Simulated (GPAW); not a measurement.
# LiCuO2 (C2/m): the Li K absorption edge

What does one-electron theory with a core hole give for the Li K edge of LiCuO2 (C2/m)?

Method: X-ray absorption from dipole matrix elements to empty bands, plane-wave PAW LDA+U, in GPAW 26.7.0.

## Step 1: The structure

The structure is monoclinic, space group C2/m (No. 12). Conventional cell: a = 5.706 Å, b = 2.697 Å, c = 5.512 Å, α = 90.00°, β = 119.43°, γ = 90.00°. Cu has 4 O at 1.83 Å nearest. O has 2 Cu at 1.83 Å and 3 Li at 2.11 to 2.12 Å nearest. Nearest to Li lie 6 O at 2.11 to 2.12 Å. Farther neighbours and most contacts between anions are not listed.

Coordinates:

```
Cu O Li
1.0
     5.70582    0.00000    0.00000
     0.14429    1.34857    4.80050
     0.14429   -1.34857    4.80050
Cu O Li
2 4 2
Direct
  0.00000 0.00000 0.00000
  0.50000 0.50000 0.50000
  0.44920 0.12607 0.12607
  0.94920 0.62607 0.62607
  0.05080 0.37393 0.37393
  0.55080 0.87393 0.87393
  0.75000 0.25000 0.25000
  0.25000 0.75000 0.75000
```

## Step 2: Ground state of the crystal

The ground state comes first: it tells whether the system has a gap, which decides how the excited electron is treated.

Contents of scf.py:

```python
import numpy as np
from ase import Atoms
from ase.parallel import parprint, paropen
from gpaw import GPAW, PW, FermiDirac, Mixer, MixerDif, setup_paths
from gpaw.test import gen
setup_paths.insert(0, '.')
gen('Li', name='nch1s', xcname='LDA', corehole=(1, 0, 0), write_xml=True)
from gpaw.mpi import world
world.barrier()

atoms = Atoms('Cu2O4Li2',
    cell=[[5.70581632, 0, 0],
     [0.14428532, 1.34857293, 4.80049511],
     [0.14428532, -1.34857293, 4.80049511]],
    scaled_positions=[[0, 0, 0],
     [0.5, 0.5, 0.5],
     [0.44920495, 0.1260721, 0.1260721],
     [0.94920495, 0.6260721, 0.6260721],
     [0.05079505, 0.3739279, 0.3739279],
     [0.55079505, 0.8739279, 0.8739279],
     [0.75, 0.25, 0.25],
     [0.25, 0.75, 0.75]],
    magmoms=[1.0, -1.0, 0.0, 0.0, 0.0, 0.0, 0.0, 0.0],
    pbc=True)
atoms.calc = calc = GPAW(legacy_gpaw=True, mode=PW(500), xc='LDA', setups={'Cu': ':d,5', 6: 'nch1s'},
    kpts={'size': (3, 7, 7), 'gamma': True}, occupations=FermiDirac(0.05),
    charge=0, mixer=MixerDif(0.05, 8, 50), maxiter=150,
    convergence={'density': 0.0001}, txt='scf.txt')
energy = atoms.get_potential_energy() + calc.get_reference_energy()
ef = calc.get_fermi_level()
out = dict(energy=energy, fermi=ef, forces=atoms.get_forces().tolist(), magmoms=atoms.get_magnetic_moments().tolist())
parprint(f'all-electron energy {energy:.4f} eV, Fermi level {ef:.4f} eV')
ev = np.array([[calc.get_eigenvalues(k, s) for k in range(len(calc.get_ibz_k_points()))] for s in range(calc.get_number_of_spins())])
out['homo'], out['lumo'], out['counts'] = ev[ev < ef].max(), ev[ev > ef].min(), sorted(set((ev < ef).sum((0, 2)).tolist()))
out['filled'] = (ev[:, 0] < ef).sum(1).tolist()
import json
with paropen('out.json', 'w') as f:
    json.dump(out, f)
```

Started as:

```console
$ OMP_NUM_THREADS=1 mpirun -n 4 gpaw python scf.py
```

Numbers of over 12 decimals in the logs are rounded to 6 here.

The log of the run:

```text
Input parameters:
  convergence: {density: 0.0001}
  kpts: {gamma: True,
         size: (3, 7, 7)}
  maxiter: 150
  mixer: {backend: pulay,
          beta: 0.05,
          method: difference,
          nmaxold: 8,
          weight: 50}
  mode: {ecut: 500.0,
         name: pw}
  occupations: {fixmagmom: False,
                name: fermi-dirac,
                width: 0.05}
  setups: {6: nch1s,
           Cu: :d,5}

Initialize ...

[... PAW data sets ...]

Reference energy: -98413.043969  # eV

Spin-polarized calculation.
Initial magnetic moment: 0.000000

[... convergence settings ...]
Symmetries present (total): 2
  [... symmetry matrices ...]

147 k-points: 3 x 7 x 7 Monkhorst-Pack grid
44 k-points in the irreducible part of the Brillouin zone
       k-points in crystal coordinates                weights
   0:     0.00000000    0.00000000    0.00000000          1/147
   1:     0.00000000    0.14285714   -0.14285714          2/147
   2:     0.00000000    0.14285714    0.00000000          4/147
   3:     0.00000000    0.14285714    0.14285714          2/147
   4:     0.00000000    0.28571429   -0.28571429          2/147
   5:     0.00000000    0.28571429   -0.14285714          4/147
   6:     0.00000000    0.28571429    0.00000000          4/147
   7:     0.00000000    0.28571429    0.14285714          4/147
   8:     0.00000000    0.28571429    0.28571429          2/147
   9:     0.00000000    0.42857143   -0.42857143          2/147
          ...
  43:     0.33333333    0.42857143    0.42857143          2/147

Wave functions: Plane wave expansion
  Cutoff energy: 500.000 eV
  Number of coefficients (min, max): 1854, 1892
  Pulay-stress correction: 0.000000 eV/Ang^3 (de/decut=0.000000)
  Using FFTW library
  Wavefunction extrapolation:
    Improved wavefunction reuse through dual PAW basis

Occupation numbers: Fermi-Dirac:
  width: 0.0500  # eV

Eigensolver
   Davidson(niter=2)

Densities:
  Coarse grid: 30*27*27 grid
  Fine grid: 60*54*54 grid
  Total Charge: 0.000000

Density mixing:
  Method: difference
  Backend: pulay
  Linear mixing parameter: 0.05
  old densities: 8
  Width of damping distribution: 1.1
  Damping of long wavelength oscillations: 50

[... Hamiltonian set-up ...]
Number of atoms: 8
Number of atomic orbitals: 42
Number of bands in calculation: 33
Number of valence electrons: 48
Bands to converge: occupied

... initialized

Initializing position-dependent things.

Density initialized from atomic densities
Creating initial wave functions:
  33 bands from LCAO basis set

               O

           Li
                     O

              Cu
        O

                  Li
              O

       Cu

Atomic positions and initial magnetic moments

Positions:
   0 Cu     0.000000    0.000000    0.000000    ( 0.0000,  0.0000,  1.0000)
   1 Cu     2.997193    0.000000    4.800495    ( 0.0000,  0.0000, -1.0000)
   2 O      2.599462   -0.000000    1.210417    ( 0.0000,  0.0000,  0.0000)
   3 O      5.596655    0.000000    6.010912    ( 0.0000,  0.0000,  0.0000)
   4 O      0.397732   -0.000000    3.590078    ( 0.0000,  0.0000,  0.0000)
   5 O      3.394925   -0.000000    8.390573    ( 0.0000,  0.0000,  0.0000)
   6 Li     4.351505    0.000000    2.400248    ( 0.0000,  0.0000,  0.0000)
   7 Li     1.642882    0.000000    7.200743    ( 0.0000,  0.0000,  0.0000)

Unit cell:
           periodic     x           y           z      points  spacing
  1. axis:    yes    5.705816    0.000000    0.000000    30     0.1901
  2. axis:    yes    0.144285    1.348573    4.800495    27     0.0962
  3. axis:    yes    0.144285   -1.348573    4.800495    27     0.0962

  Lengths:   5.705816   4.988409   4.988409
  Angles:   31.369156  88.342539  88.342539

Effective grid spacing dv^(1/3) = 0.1500

iter:   1   -53.099824                   -0.0000
iter:   2   -48.758758   -1.27  -1.04    -0.0000
iter:   3   -43.820961   -0.39  -1.11    +0.0000
iter:   4   -43.840425   -2.14  -1.38    -0.0000
iter:   5   -44.630324   -1.55  -1.36    +0.0000
iter:   6   -43.790719   -1.87  -1.64    +0.0000
iter:   7   -43.591916   -1.91  -1.83    -0.0000
iter:   8   -43.564761   -1.89  -1.94    -0.0000
iter:   9   -43.566408   -2.95  -2.49    -0.0000
iter:  10   -43.559599c  -3.54  -2.45    -0.0000
iter:  11   -43.555324c  -3.88  -2.43    +0.0000
iter:  12   -43.555723c  -4.93  -2.88    +0.0000
iter:  13   -43.555302c  -5.12  -2.98    -0.0000
iter:  14   -43.555280c  -5.37  -3.01    -0.0000
iter:  15   -43.555179c  -5.86  -3.18    -0.0000
iter:  16   -43.555161c  -7.15  -3.22    -0.0000
iter:  17   -43.554973c  -4.62  -3.24    -0.0000
iter:  18   -43.554966c  -6.52  -3.98    -0.0000
iter:  19   -43.554965c  -7.06  -4.21c   -0.0000
iter:  20   -43.554965c  -7.89c -4.49c   -0.0000

Converged after 20 iterations.

Dipole moment: (-0.002840, -0.000000, 0.000334) |e|*Ang

Total magnetic moment: (0.000000, 0.000000, -0.000000)
Local magnetic moments:
   0 Cu ( 0.000000,  0.000000, -0.000000)
   1 Cu ( 0.000000,  0.000000,  0.000000)
   2 O  ( 0.000000,  0.000000, -0.000000)
   3 O  ( 0.000000,  0.000000,  0.000000)
   4 O  ( 0.000000,  0.000000,  0.000000)
   5 O  ( 0.000000,  0.000000, -0.000000)
   6 Li ( 0.000000,  0.000000, -0.000000)
   7 Li ( 0.000000,  0.000000, -0.000000)

Energy contributions relative to reference atoms: (reference = -98413.043969)

Kinetic:        +21.554066
Potential:      -24.048139
External:        +0.000000
XC:             -41.312698
Entropy (-ST):   -0.000051
Local:           +0.251831
SIC:             +0.000000
--------------------------
Free energy:    -43.554990
Extrapolated:   -43.554965

Spin contamination: 0.000001 electrons
Showing only first 2 kpts
                      Up                     Down
 Kpt  Band  Eigenvalues  Occupancy  Eigenvalues  Occupancy
  0    22      2.65986    1.00000      2.65986    1.00000
  0    23      3.13095    0.99954      3.13095    0.99954
  0    24      5.01081    0.00000      5.01081    0.00000
  0    25      5.23339    0.00000      5.23339    0.00000

  1    22      2.59549    1.00000      2.59549    1.00000
  1    23      2.73018    1.00000      2.73018    1.00000
  1    24      4.74435    0.00000      4.74435    0.00000
  1    25      4.80749    0.00000      4.80749    0.00000

Fermi level: 3.51564

Gap: 0.744 eV
Transition (v -> c):
  (s=1, k=3, n=23, [0.00, 0.14, 0.14]) -> (s=1, k=10, n=24, [0.00, 0.43, -0.29])
Direct/indirect transitions are different
Direct gap: 1.141 eV
Transition at: (s=1, k=10, n=23, [0.00, 0.43, -0.29])

Forces in eV/Ang:
  0 Cu   -0.00670    0.00000    0.00134
  1 Cu    0.00670    0.00000   -0.00134
  2 O     0.07670    0.00000   -0.28583
  3 O     0.01115    0.00000   -0.26208
  4 O    -0.07671    0.00000    0.28583
  5 O    -0.01114    0.00000    0.26208
  6 Li   -0.00000    0.00000    0.00000
  7 Li    0.00000    0.00000   -0.00000
Scalar-relativistic atomic LDA calculation for Li (Lithium, Z=3)
Core hole in 1s state (1s occupation: 2.0)
300 radial gridpoints.
|------------------------------------------------|
|------------------------------------------------|
[... the atom generator's iteration count ...]

Energy contributions:
-------------------------
Kinetic:       +7.239206
XC:            -1.652020
Potential:    -12.922674
-------------------------
Total:         -7.335488

state      eigenvalue         ekin         rmax
-----------------------------------------------
1s^2.0 :    -1.878344     3.502985        0.365
2s^1.0 :    -0.105610     0.233235        3.124
2p^0.0 :    -0.041382     0.137004        3.898
-----------------------------------------------
(units: Bohr and Hartree)

Generating PAW setup
Kinetic energy of the core from tauc = 7.006868
Cutoffs:
rc(s)=2.000
rc(p)=2.000
rc(d)=2.000
rc(vbar)=1.800
rc(comp)=2.000
rc(nct)=2.000

Kinetic energy of the core states: 7.005971
Charge: 0.0
Core electrons: 2.0
Valence electrons: 1.0
Pseudo-core charge: 0.168869
Shape function alpha=2.500
Pseudo-electron charge 1.164086
state    eigenvalue         norm
--------------------------------
2s(1) :    -0.105610     0.995217
*s    :     0.894390
2p(0) :    -0.041382     0.995581
*p    :     0.958618
*d    :     0.000000
--------------------------------

Diagonalizing with gridspacing h=0.050

state   all-electron     PAW
-------------------------------
2s:      -0.105610    -0.105589
2p:      -0.041382    -0.041286
*d:                    0.026692
*f:                    0.061621
-------------------------------
all-electron energy -98456.5989 eV, Fermi level 3.5156 eV
```

It took 56 s on 4 MPI ranks of Arm Neoverse V2, shared host; peak memory 0.33 GiB.

The mesh shows a gap of 0.74 eV, so the hole is first treated in a charged cell, without the excited electron.

## Step 3: Spectrum without a core hole, Li atom 7

This cheap baseline ignores the attraction of the hole: it shows the absorber's empty states as they are in the ground state. The data set with a hole of occupation 0 only carries the core orbital.

The absorber has 4 O at 2.11 Å and 2 O at 2.12 Å (distorted octahedral, site symmetry 2/m).

Contents of xas.py:

```python
import numpy as np
from ase import Atoms
from ase.parallel import parprint, paropen
from gpaw import GPAW, PW, FermiDirac, Mixer, MixerDif, setup_paths
from gpaw.test import gen
setup_paths.insert(0, '.')
gen('Li', name='nch1s', xcname='LDA', corehole=(1, 0, 0), write_xml=True)
from gpaw.mpi import world
world.barrier()

atoms = Atoms('Cu2O4Li2',
    cell=[[5.70581632, 0, 0],
     [0.14428532, 1.34857293, 4.80049511],
     [0.14428532, -1.34857293, 4.80049511]],
    scaled_positions=[[0, 0, 0],
     [0.5, 0.5, 0.5],
     [0.44920495, 0.1260721, 0.1260721],
     [0.94920495, 0.6260721, 0.6260721],
     [0.05079505, 0.3739279, 0.3739279],
     [0.55079505, 0.8739279, 0.8739279],
     [0.75, 0.25, 0.25],
     [0.25, 0.75, 0.75]],
    magmoms=[1.0, -1.0, 0.0, 0.0, 0.0, 0.0, 0.0, 0.0],
    pbc=True)
atoms.calc = calc = GPAW(legacy_gpaw=True, mode=PW(500), xc='LDA', setups={'Cu': ':d,5', 6: 'nch1s'},
    kpts={'size': (3, 7, 7), 'gamma': True}, occupations=FermiDirac(0.02),
    charge=0, mixer=MixerDif(0.05, 8, 50), maxiter=150,
    convergence={'density': 0.0001}, txt='scf.txt')
energy = atoms.get_potential_energy() + calc.get_reference_energy()
ef = calc.get_fermi_level()
out = dict(energy=energy, fermi=ef, forces=atoms.get_forces().tolist(), magmoms=atoms.get_magnetic_moments().tolist())
parprint(f'all-electron energy {energy:.4f} eV, Fermi level {ef:.4f} eV')
ev = np.array([[calc.get_eigenvalues(k, s) for k in range(len(calc.get_ibz_k_points()))] for s in range(calc.get_number_of_spins())])
out['homo'], out['lumo'], out['counts'] = ev[ev < ef].max(), ev[ev > ef].min(), sorted(set((ev < ef).sum((0, 2)).tolist()))
out['filled'] = (ev[:, 0] < ef).sum(1).tolist()

from ase.units import Ha
from gpaw.xas import dipole_matrix_elements
nb = int(calc.get_number_of_electrons() / 2) + 47
top, nb = nb, nb + 8 + nb // 12
nscf = calc.fixed_density(kpts={'size': (3, 6, 6), 'gamma': True}, nbands=nb,
    convergence={'bands': top, 'eigenstates': 1e-5}, maxiter=60, txt='nscf.txt')
cell = atoms.cell.array
ops = [cell.T @ U.T @ np.linalg.inv(cell.T) for U in nscf.wfs.kd.symmetry.op_scc]
filled = [24, 24]  # bands filled in the ground state, by spin
E = np.arange(-25, 34, 0.1)
fwhm = np.interp(E, [4, 25], [0.9, 3.5])
Y, X, zero, highest = 0, 0, 1e9, 1e9
for spin in range(nscf.get_number_of_spins()):
    wfs = nscf.wfs
    A = dipole_matrix_elements(wfs.setups[6])
    eps = np.zeros((wfs.kd.nibzkpts, nb))
    d = np.zeros((3, A.shape[1], wfs.kd.nibzkpts, nb), complex)
    for kpt in wfs.kpt_u:
        if kpt.s == spin and 6 in kpt.P_ani:
            eps[kpt.k] = kpt.eps_n * Ha
            d[:, :, kpt.k] = (kpt.weight * wfs.nspins / 2) ** 0.5 * np.inner(A, kpt.P_ani[6])
    world.sum(eps)
    world.sum(d)
    T = np.einsum('amkn,bmkn->abkn', d, d.conj()).real
    T = sum(np.einsum('ai,ijkn,bj->abkn', R, T, R) for R in ops) / len(ops)
    empty = np.ones_like(eps, bool) & (np.arange(nb) >= filled[spin])
    zero, highest = min(zero, eps[empty].min()), min(highest, eps[:, top - 1].min())
    lines = [(eps, T, empty)] if spin == 0 else lines + [(eps, T, empty)]
for eps, T, empty in lines:
    f = np.einsum('aakn->akn', T).reshape(3, -1)
    x = eps.ravel() - zero
    w = np.interp(x, E, fwhm) / 2.35482
    g = np.exp(-0.5 * ((E[:, None] - x) / w) ** 2) / (w * (2 * np.pi) ** 0.5)
    Y = Y + (f * empty.ravel()) @ g.T
    X = X + (f * ~empty.ravel()) @ g.T
out.update(E=E.round(2).tolist(), xas=Y.tolist(), xes=X.tolist(), zero=zero, valid=highest - zero, nk=len(eps), nb=nb)
for i in range(0, len(E), 10):
    parprint(f'{E[i]:7.2f}', *(f'{v:10.3e}' for v in Y[:, i]))
import json
with paropen('out.json', 'w') as f:
    json.dump(out, f)
```

Started as:

```console
$ OMP_NUM_THREADS=1 mpirun -n 4 gpaw python xas.py
```

The log of the run:

```text
Input parameters:
  convergence: {density: 0.0001}
  kpts: {gamma: True,
         size: (3, 7, 7)}
  maxiter: 150
  mixer: {backend: pulay,
          beta: 0.05,
          method: difference,
          nmaxold: 8,
          weight: 50}
  mode: {ecut: 500.0,
         name: pw}
  occupations: {fixmagmom: False,
                name: fermi-dirac,
                width: 0.02}
  setups: {6: nch1s,
           Cu: :d,5}

[...]
2s:      -0.105610    -0.105589
2p:      -0.041382    -0.041286
*d:                    0.026692
*f:                    0.061621
-------------------------------
all-electron energy -98456.5990 eV, Fermi level 3.5164 eV
 -25.00 1.132e-250 3.080e-251 2.383e-250
 -24.00 6.521e-241 1.947e-241 1.364e-240
 -23.00 2.399e-231 7.856e-232 4.981e-231
 -22.00 5.637e-222 2.023e-222 1.160e-221
[...]
32.00  2.863e-03  4.069e-03  3.636e-03
  33.00  3.043e-03  4.054e-03  3.056e-03
[key lines of the parts left out:]
Converged after 20 iterations.
Dipole moment: (-0.002842, -0.000000, 0.000333) |e|*Ang
Free energy:    -43.554985
Fermi level: 3.51642
```

It took 1.8 min on 4 MPI ranks; peak memory 0.47 GiB; 7.3 min of CPU time.

The Li K spectrum, Li atom 7, no core hole (energy from the lowest empty level; intensity scaled to a mean of 1 over the first 20 eV; polarised curves are means over the symmetry-equivalent atoms):

```
E (eV)  isotropic  ε ∥ x  ε ∥ y  ε ∥ z
  -2.0       0.00   0.00   0.00   0.00
  -1.5       0.00   0.00   0.00   0.00
  -1.0       0.00   0.00   0.00   0.00
  -0.5       0.01   0.01   0.01   0.00
   0.0       0.06   0.07   0.07   0.04
   0.5       0.15   0.15   0.18   0.13
   1.0       0.13   0.10   0.17   0.12
   1.5       0.04   0.02   0.07   0.03
   2.0       0.00   0.00   0.01   0.00
   2.5       0.00   0.00   0.00   0.00
   3.0       0.00   0.00   0.00   0.00
   3.5       0.00   0.00   0.00   0.00
   4.0       0.00   0.00   0.00   0.00
   4.5       0.01   0.01   0.00   0.02
   5.0       0.04   0.03   0.02   0.07
   5.5       0.10   0.08   0.07   0.16
   6.0       0.19   0.14   0.20   0.24
   6.5       0.27   0.18   0.36   0.27
   7.0       0.25   0.14   0.37   0.26
   7.5       0.20   0.09   0.24   0.25
   8.0       0.23   0.10   0.26   0.34
   8.5       0.40   0.18   0.53   0.48
   9.0       0.64   0.31   1.07   0.55
   9.5       0.94   0.45   1.81   0.55
  10.0       1.18   0.55   2.40   0.61
  10.5       1.30   0.58   2.45   0.86
  11.0       1.33   0.66   2.00   1.35
  11.5       1.46   0.93   1.44   2.00
  12.0       1.71   1.40   1.05   2.67
  12.5       2.01   2.02   0.86   3.15
  13.0       2.27   2.74   0.83   3.26
  13.5       2.48   3.48   0.91   3.04
  14.0       2.61   4.10   1.06   2.68
  14.5       2.63   4.36   1.21   2.32
  15.0       2.48   4.08   1.37   1.99
  15.5       2.20   3.35   1.55   1.69
  16.0       1.93   2.48   1.86   1.44
  16.5       1.78   1.77   2.31   1.26
  17.0       1.74   1.32   2.78   1.13
  17.5       1.70   1.07   3.02   1.01
  18.0       1.57   0.91   2.88   0.93
  18.5       1.36   0.80   2.40   0.89
  19.0       1.14   0.72   1.80   0.89
  19.5       0.95   0.65   1.28   0.92
  20.0       0.82   0.60   0.93   0.94
  20.5       0.74   0.56   0.73   0.94
  21.0       0.69   0.53   0.62   0.92
  21.5       0.66   0.52   0.56   0.88
  22.0       0.64   0.53   0.54   0.84
  22.5       0.63   0.55   0.53   0.81
  23.0       0.63   0.58   0.53   0.77
  23.5       0.62   0.61   0.52   0.74
  24.0       0.61   0.64   0.50   0.70
  24.5       0.61   0.66   0.47   0.68
  25.0       0.60   0.68   0.44   0.66
  25.5       0.58   0.69   0.42   0.64
  26.0       0.57   0.69   0.40   0.63
  26.5       0.55   0.66   0.39   0.61
  27.0       0.53   0.62   0.39   0.58
  27.5       0.51   0.57   0.40   0.56
  28.0       0.49   0.52   0.42   0.55
  28.5       0.48   0.47   0.44   0.54
  29.0       0.48   0.42   0.46   0.55
  29.5       0.48   0.39   0.49   0.56
  30.0       0.48   0.37   0.51   0.57
  30.5       0.49   0.36   0.53   0.57
  31.0       0.49   0.36   0.54   0.56
  31.5       0.48   0.37   0.54   0.53
  32.0       0.47   0.38   0.54   0.49
```

Main maxima below 24 eV (height): 0.7 eV (0.16), 6.7 eV (0.28) and 14.3 eV (2.64). A K edge sees empty p states on the absorber.

The same matrix elements for filled bands give the Li K emission of Li atom 7 (ground-state approximation; energy from the lowest empty level, largest value 1):

```
E (eV)  emission
-24.00      0.00
-23.25      0.00
-22.50      0.00
-21.75      0.00
-21.00      0.00
-20.25      0.00
-19.50      0.00
-18.75      0.05
-18.00      0.14
-17.25      0.26
-16.50      0.05
-15.75      0.00
-15.00      0.00
-14.25      0.00
-13.50      0.00
-12.75      0.00
-12.00      0.00
-11.25      0.00
-10.50      0.00
 -9.75      0.00
 -9.00      0.00
 -8.25      0.01
 -7.50      0.16
 -6.75      0.28
 -6.00      0.50
 -5.25      0.51
 -4.50      0.26
 -3.75      0.55
 -3.00      0.59
 -2.25      0.80
 -1.50      0.91
 -0.75      0.24
  0.00      0.01
  0.75      0.00
  1.50      0.00
  2.25      0.00
  3.00      0.00
```

Emission maxima: -17.2 eV (0.26), -5.6 eV (0.56) and -1.8 eV (1.00).

[end of part 1 of 3]

[Banner, clock and machine lines of the logs are left out without a mark of their own.]

[Logs are printed without paths, hosts, clocks, repeated set-up lines and the standing remarks that a program may print on its own settings, such as how far it seeks lower states.]

[Hosts, paths, dates, database ids (printed as entryN), source tags and the programs' standing remarks are cut or masked in the printed files.]

[Lists of maxima count a maximum above −3 eV only where it reaches 4 % of the highest in the window and stands out from its surroundings by 2 % of it (1.5 % where it reaches 55 %); shoulders and weaker maxima are passed over, and of the rest the first, up to two pre-edge ones and the few strongest are named.]
